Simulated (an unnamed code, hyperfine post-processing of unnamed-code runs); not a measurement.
# Fermi-contact shifts in LiFePO4

Wanted: contact shifts and dipolar anisotropies of 7Li, 31P and 17O in paramagnetic LiFePO4 at 320 K.

Method: DFT, PBEsol+U, plane-wave PAW, default files (PAW set soft_2), collinear spin, scalar-relativistic, in the unnamed code.

This is a report of a sequence of runs, with most program output left out.

## 1. Set-up

Symmetry: Pna2_1, No. 33, orthorhombic system. The conventional cell has a = 10.330 Å, b = 6.861 Å, c = 5.129 Å, α = 90.00°, β = 90.00°, γ = 90.00°. Nearest to Fe lie 4 O at 2.01 to 2.04 Å. Nearest to P lie 4 O at 1.55 to 1.56 Å. Nearest to O lie 1 P at 1.55 Å and 1 Fe at 2.01 Å and 1 Li at 2.07 Å. Nearest to O lie 1 P at 1.56 Å and 1 Li at 2.01 Å and 1 Fe at 2.01 Å. O has 1 P at 1.55 Å and 1 Li at 1.99 Å and 1 Fe at 2.04 Å nearest. Nearest to O lie 1 P at 1.56 Å and 1 Fe at 2.03 Å and 1 Li at 2.05 Å. Farther neighbours and most contacts between anions are not listed.

The cell is a computed entry of the Materials Project; it need not be the form that is stable at ambient conditions. The atoms were relaxed beforehand at this level of theory at fixed cell, with all moments parallel.

## 2. The ferromagnetic state

With all Fe moments parallel, the spin density at each nucleus is that of the fully magnetised paramagnet. A Hubbard U holds the open shell closer to the ion than the plain functional does, which changes how much spin reaches the ligands.

input.yaml

```yaml
crystal:
  lattice:
    - [10.330478, 0.0, 0.0]
    - [0.0, 6.860979, 0.0]
    - [0.0, 0.0, 5.128523]
  atoms:
    - { symbol: Fe, position: [0.1578333653, 0.4961538788, 0.7445771874], spin: 4.0 }
    - { symbol: Fe, position: [0.3421666347, 0.9961538788, 0.2445771874], spin: 4.0 }
    - { symbol: Fe, position: [0.6578333653, 0.0038461212, 0.7445771874], spin: 4.0 }
    - { symbol: Fe, position: [0.8421666347, 0.5038461212, 0.2445771874], spin: 4.0 }
    - { symbol: P, position: [0.0995357625, 0.745322458, 0.2497273656] }
    - { symbol: P, position: [0.4004642375, 0.245322458, 0.7497273656] }
    - { symbol: P, position: [0.5995357625, 0.754677542, 0.2497273656] }
    - { symbol: P, position: [0.9004642375, 0.254677542, 0.7497273656] }
[... 16 atom lines left out ...]
    - { symbol: Li, position: [0.1526057938, 0.9969830166, 0.7448990576] }
    - { symbol: Li, position: [0.3473942062, 0.4969830166, 0.2448990576] }
    - { symbol: Li, position: [0.6526057938, 0.5030169834, 0.7448990576] }
    - { symbol: Li, position: [0.8473942062, 0.0030169834, 0.2448990576] }
magnetization:
  spin_polarized: true
kpoints:
  mp_grid: { grid: [3, 4, 5] }
scf:
  lower_state_search: "off"
  occupations: { method: fermi_dirac, width: 0.02 }
hamiltonian:
  xc: pbesol
  hubbard: [{ species: Fe, l: d, u_eff: 4 }]
output:
  efg:
    contact_densities: true
    quadrupole_moments_barn: { O: -0.02558, Li: -0.0401 }
  forces: false
  write_density: true
  write_potential: true
  elf: true
  volumetric_format: npy
```

Run with:

```sh
dft run input.yaml --threads 8 --pin off --max-ram 16384MiB --backend cpu --events-out ev --progress --plain --runs-dir out
```

Run time: 50 s. Hardware: 8 threads of Intel Xeon Platinum 8488C (Sapphire Rapids), shared host; peak memory 2.9 GiB; 6.4 min of CPU time.

The cell holds 16.00 μB on 4 Fe, so S = 2.00. The contact field is B = (2μ₀/3) μB ρ_s, 7.769 T for 1 e/Å³, and A_iso = γB/(2πS) sums over all ions. The valence part leaves out the polarisation of the shells that the files keep in the core (H has none; for Li and Na most or all inner electrons count as valence):

| site | atom | atoms in cell | links to Fe | field (T) | valence part (T) | A_iso (MHz) |
| --- | --- | --- | --- | --- | --- | --- |
| Li | 25 | 4 | 4 Fe through links of 105° (2) and 114 to 117° (2) | 0.0263 | 0.0259 | 0.218 |
| P | 5 | 4 | 4 Fe through links of 115 to 123° (4) | 1.76 | 1.73 | 15.2 |
| O(1) | 9 | 4 | bonded to 1 Fe at 2.01 Å | 2.22 | 2.64 | -6.41 |
| O(2) | 10 | 4 | bonded to 1 Fe at 2.01 Å | 2.32 | 2.78 | -6.69 |
| O(3) | 11 | 4 | bonded to 1 Fe at 2.04 Å | 2.63 | 3.05 | -7.60 |
| O(4) | 12 | 4 | bonded to 1 Fe at 2.03 Å | 2.49 | 2.91 | -7.18 |

Spin density in the ab plane at fractional z = 0.245, with atoms of Fe and P and O and Li within 0.2 Å of it.

Values in e/Å³, 10 rows by 16 columns, each cell a mean:
```
0.0 0.0 0.0 0.0 0.4 2.5 0.9 0.0 0.0 0.0 0.0 0.0 0.0 0.0 0.0 0.0
0.0 0.0 0.0 0.0 0.0 0.1 0.0 0.0 0.0 0.0 0.0 0.0 0.0 0.0 0.0 0.0
0.0 0.0 0.0 0.0 0.0 0.0 0.0 0.0 0.0 0.0 0.0 0.0 0.0 0.0 0.0 0.0
0.0 0.0 0.0 0.0 0.0 0.0 0.0 0.0 0.0 0.0 0.0 0.0 0.1 0.2 0.1 0.0
0.0 0.0 0.0 0.0 0.0 0.0 0.0 0.0 0.0 0.0 0.0 0.0 0.6 4.2 1.4 0.1
0.0 0.0 0.0 0.0 0.0 0.0 0.0 0.0 0.0 0.0 0.0 0.0 0.4 2.2 0.8 0.1
0.0 0.0 0.0 0.0 0.0 0.0 0.0 0.0 0.0 0.0 0.0 0.0 0.0 0.0 0.0 0.0
0.0 0.0 0.0 0.0 0.0 0.0 0.0 0.0 0.0 0.0 0.0 0.0 0.0 0.0 0.0 0.0
0.0 0.0 0.0 0.0 0.1 0.2 0.1 0.0 0.0 0.0 0.0 0.0 0.0 0.0 0.0 0.0
0.0 0.0 0.0 0.0 0.6 3.9 1.2 0.1 0.0 0.0 0.0 0.0 0.0 0.0 0.0 0.0
```
Columns run along a (10.3 Å), rows up along b (6.9 Å). Atoms in or near the plane, at fractional coordinates: Fe at (0.34, 0.00), Fe at (0.84, 0.50), P at (0.10, 0.75), P at (0.60, 0.75), O at (0.45, 0.75), O at (0.95, 0.75), Li at (0.35, 0.50), Li at (0.85, 0.00).

## 3. One ion reversed at a time

Above the ordering point the moments are not free: their couplings set the Weiss constant, which scales every shift. Reversing one ion measures these couplings, and shows at once how much of each shift that ion sends.

Edit input.yaml of step 2 so:

```diff
@@ -6,6 +6,6 @@
   atoms:
-    - { symbol: Fe, position: [0.1578333653, 0.4961538788, 0.7445771874], spin: 4.0 }
-    - { symbol: Fe, position: [0.3421666347, 0.9961538788, 0.2445771874], spin: 4.0 }
-    - { symbol: Fe, position: [0.6578333653, 0.0038461212, 0.7445771874], spin: 4.0 }
-    - { symbol: Fe, position: [0.8421666347, 0.5038461212, 0.2445771874], spin: 4.0 }
+    - { symbol: Fe, position: [0.1578333653, 0.4961538788, 0.7445771874], spin: -3.3 }
+    - { symbol: Fe, position: [0.3421666347, 0.9961538788, 0.2445771874], spin: 3.3 }
+    - { symbol: Fe, position: [0.6578333653, 0.0038461212, 0.7445771874], spin: 3.3 }
+    - { symbol: Fe, position: [0.8421666347, 0.5038461212, 0.2445771874], spin: 3.3 }
     - { symbol: P, position: [0.0995357625, 0.745322458, 0.2497273656] }
@@ -49,5 +49 @@
   forces: false
-  write_density: true
-  write_potential: true
-  elf: true
-  volumetric_format: npy
```

Elapsed: 81 s, on 8 threads; peak memory 3.8 GiB.

The parallel state has -30551.6679 eV at zero smearing. Each flip reverses one ion with all its periodic images. It gives an energy and, by half the change of the contact field, the share of that set of ions in each shift at 320 K (ppm; atoms of one site can get unlike shares):

| atom reversed | energy (eV) | change (meV) | Li | P | O(1) | O(2) | O(3) | O(4) |
| --- | --- | --- | --- | --- | --- | --- | --- | --- |
| Fe1 | -30551.6717 | -3.7 | -3.6 / -0.8 / -0.3 / 115 | 4.3 / 1930 / 2690 / 2750 | 37 / 194 / 677 / 8410 | 22 / 182 / 252 / 9280 | 11 / 437 / 662 / 9950 | 19 / 33 / 174 / 10200 |

In mean-field theory Θ = ΔE (S + 1) / (6 S k_B): Θ = -11 K. Couplings between an ion and its own images are missing, but in this cell they lie beyond the nearest magnetic neighbours. Θ = 0 is used for the shifts.

## 4. Other levels of theory

Spin transfer to the ligands hangs on how far the functional delocalises the open shell, so other levels show how much the fields depend on it.

Contact fields (T) with all moments parallel; times on 8 threads of Intel Xeon Platinum 8488C (Sapphire Rapids), shared host. Each level takes the cutoff that its files ask for.

```
            level  moment (μB)  time      Li     P  O(1)  O(2)  O(3)  O(4)
PBEsol +U Fe 4 eV        16.00  50 s  0.0263  1.76  2.22  2.32  2.63  2.49
           r2SCAN        16.00  72 s  0.0175  1.54  3.58  3.70  3.96  3.73
PBEsol +U Fe 3 eV        16.00  40 s  0.0293  1.76  2.41  2.50  2.84  2.67
```

## 5. From fields to shifts

The shift is δ = B · g μB (S + 1) / (3 k_B (T − Θ)) with g = 2; at 320 K and Θ = 0 K one tesla gives 4198 ppm. The anisotropy is a sum over point dipoles on the Fe ions, scaled alike; on atoms bound to Fe, spin in their own p shell adds an anisotropy that this leaves out.

| site | nucleus | δ_iso (ppm) | with the calculated Θ | reduced anisotropy (ppm) | asymmetry |
| --- | --- | --- | --- | --- | --- |
| Li | 7Li | 110 | 107 | 447 | 0.86 |
| P | 31P | 7380 | 7140 | 1060 | 0.87 |
| O(1) | 17O | 9320 | 9020 | 3180 | 0.12 |
| O(2) | 17O | 9730 | 9410 | 3510 | 0.19 |
| O(3) | 17O | 11100 | 10700 | 3270 | 0.14 |
| O(4) | 17O | 10400 | 10100 | 3810 | 0.22 |

The reduced anisotropy is δ_zz − δ_iso, with zz the principal value farthest from δ_iso. The Weiss constant adds its own doubt: exchange couplings from semilocal functionals with a U can miss even their sign, and a Θ lower by 100 K would lower every shift by 24 %.

## 6. A run that failed

One trial run was spoilt on purpose (mixing far too weak).

Edit input.yaml of step 3 so:

```diff
@@ -6,6 +6,6 @@
   atoms:
-    - { symbol: Fe, position: [0.1578333653, 0.4961538788, 0.7445771874], spin: -3.3 }
-    - { symbol: Fe, position: [0.3421666347, 0.9961538788, 0.2445771874], spin: 3.3 }
-    - { symbol: Fe, position: [0.6578333653, 0.0038461212, 0.7445771874], spin: 3.3 }
-    - { symbol: Fe, position: [0.8421666347, 0.5038461212, 0.2445771874], spin: 3.3 }
+    - { symbol: Fe, position: [0.1578333653, 0.4961538788, 0.7445771874], spin: 4.0 }
+    - { symbol: Fe, position: [0.3421666347, 0.9961538788, 0.2445771874], spin: 4.0 }
+    - { symbol: Fe, position: [0.6578333653, 0.0038461212, 0.7445771874], spin: 4.0 }
+    - { symbol: Fe, position: [0.8421666347, 0.5038461212, 0.2445771874], spin: 4.0 }
     - { symbol: P, position: [0.0995357625, 0.745322458, 0.2497273656] }
@@ -41,2 +41,4 @@
   occupations: { method: fermi_dirac, width: 0.02 }
+  mixing: { algorithm: anderson, beta: 0.005, ndim: 1 }
+  max_iter: 80
 hamiltonian:
@@ -48,2 +50,2 @@
     quadrupole_moments_barn: { O: -0.02558, Li: -0.0401 }
-  forces: false
+  forces: true
```

It took 3.2 min on 8 threads; peak memory 5.1 GiB.

It was cut off at its time limit. It gives no fields.

## 7. Outcome

- spin of Fe: 2.00
- Weiss constant, mean field (rough, not used): -11 K
- 7Li contact shift at 320 K, Θ = 0 K: 110 ppm
- 31P contact shift at 320 K, Θ = 0 K: 7380 ppm
- 17O contact shift at 320 K, Θ = 0 K: 9320, 9730, 11100, 10400 ppm

At 320 K the Fe moments shift 7Li on Li by 110 ppm, 31P on P by 7380 ppm, 17O on O(1) by 9320 ppm, 17O on O(2) by 9730 ppm, 17O on O(3) by 11100 ppm and 17O on O(4) by 10400 ppm, scaled with a pure Curie law. No measured Weiss constant is at hand, and the one from single flips is too rough to scale with, so the shifts are given for a pure Curie law; each 30 K of Θ would move them by about 9 %. The calculated Θ of -11 K would multiply them by 0.97. Over the levels shown that keep the moment, the field at Li runs from 0.0175 T (r2SCAN) to 0.0293 T (PBEsol +U Fe 3 eV). All this holds only well above the ordering temperature and the strongest exchange, neither of which is computed. The orbital (chemical) shift and the pseudocontact shift from g anisotropy are not included. The moment is taken as spin only; Fe in this state can carry an orbital part, which raises the real effective moment. For anions bound to the magnetic ion the point-dipole anisotropy lacks the spin in their own p orbitals, and their lines are broad and relax fast. The dipole sum is for a spherical crystallite; bulk susceptibility, which broadens real lines, and quadrupolar couplings are left out.

[Logs are printed without paths, hosts, clocks, repeated set-up lines and the standing remarks that a program may print on its own settings, such as how far it seeks lower states.]

[Hosts, paths, dates, database ids (printed as entryN), source tags and the programs' standing remarks are cut or masked in the printed files.]
